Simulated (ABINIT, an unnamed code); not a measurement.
Ga2O3 (C2/m), treated twice.

```
Ga O
1.0
     6.10700   -1.51855    0.00000
     6.10700    1.51855    0.00000
    -1.38599    0.00000    5.63001
Ga O
4 6
Direct
  0.09050 0.09050 0.79460
  0.90950 0.90950 0.20540
  0.65866 0.65866 0.31402
  0.34134 0.34134 0.68598
  0.16450 0.16450 0.10980
  0.83550 0.83550 0.89020
  0.17330 0.17330 0.56320
  0.82670 0.82670 0.43680
  0.49590 0.49590 0.25660
  0.50410 0.50410 0.74340
```

The cell and positions come from the Crystallography Open Database and are kept as given unless a step says otherwise.

The first (ABINIT, G0W0 on PBE, norm-conserving files, 4×4×2 mesh, 156 bands, screening to 114.3 eV, Godby-Needs plasmon pole) moved the gap on the mesh from 2.46 eV to 4.05 eV.

**Question.** What gap does the second give (ABINIT, G0W0 on PBE, norm-conserving files, 4×4×2 mesh, 156 bands, screening to 114.3 eV, von der Linden-Horsch plasmon pole)?

4.03 eV, that is −0.02 eV from the first. These two treatments agree here; that need not hold for other pole counts or grids.

In the G0W0 run levels were corrected at 2 k points alone, so a gap called «on the mesh» is the least over those, and an edge elsewhere would be missed.

The 4×4×2 mesh is coarse for this cell, which bears on the long-range parts of exchange and screening.

Measured cost of this study's runs, whether or not they are used above (ABINIT, PBE, Ga2O3, 10 atoms, cutoff 45 Ha), all on 16 MPI ranks of Arm Neoverse N1, shared host:

| run | k-mesh | bands | screening cutoff | frequencies | runs | wall time |
| --- | --- | --- | --- | --- | --- | --- |
| SCF | 8×8×4 | – | – | – | 1 | 12 min |
| states at fixed density | 4×4×2 | 325 | – | – | 1 | 6.8 min |
| screening | 4×4×2 | 156 | 4.2 Ha | plasmon pole | 1 | 12 min |
| G0W0 self-energy | 4×4×2 | 156 | 4.2 Ha | plasmon pole | 2 | 23 to 26 s each |

Each time is that of one step. Some steps read the files of earlier runs, which need not all be listed here.

[Paths, hosts, dates, memory and timing lines, banners, echoed tables and standing remarks are left out of the program output.]

[Logs are printed without paths, hosts, clocks, repeated set-up lines and the standing remarks that a program may print on its own settings, such as how far it seeks lower states.]

[Runs of the session that timed out or met a known fault of the program may be left out.]

[Hosts, paths, dates, database ids (printed as entryN), source tags and the programs' standing remarks are cut or masked in the printed files.]

[G0W0 gaps are taken among the corrected bands and points alone; a level outside them can change the order at an edge.]

[Where the unnamed code stands beside ABINIT at settings called matched, ABINIT's density can come from a denser mesh and the files from another edition; pairs whose starting gaps differed by over 0.03 eV were left out, so agreement reads better than it is.]
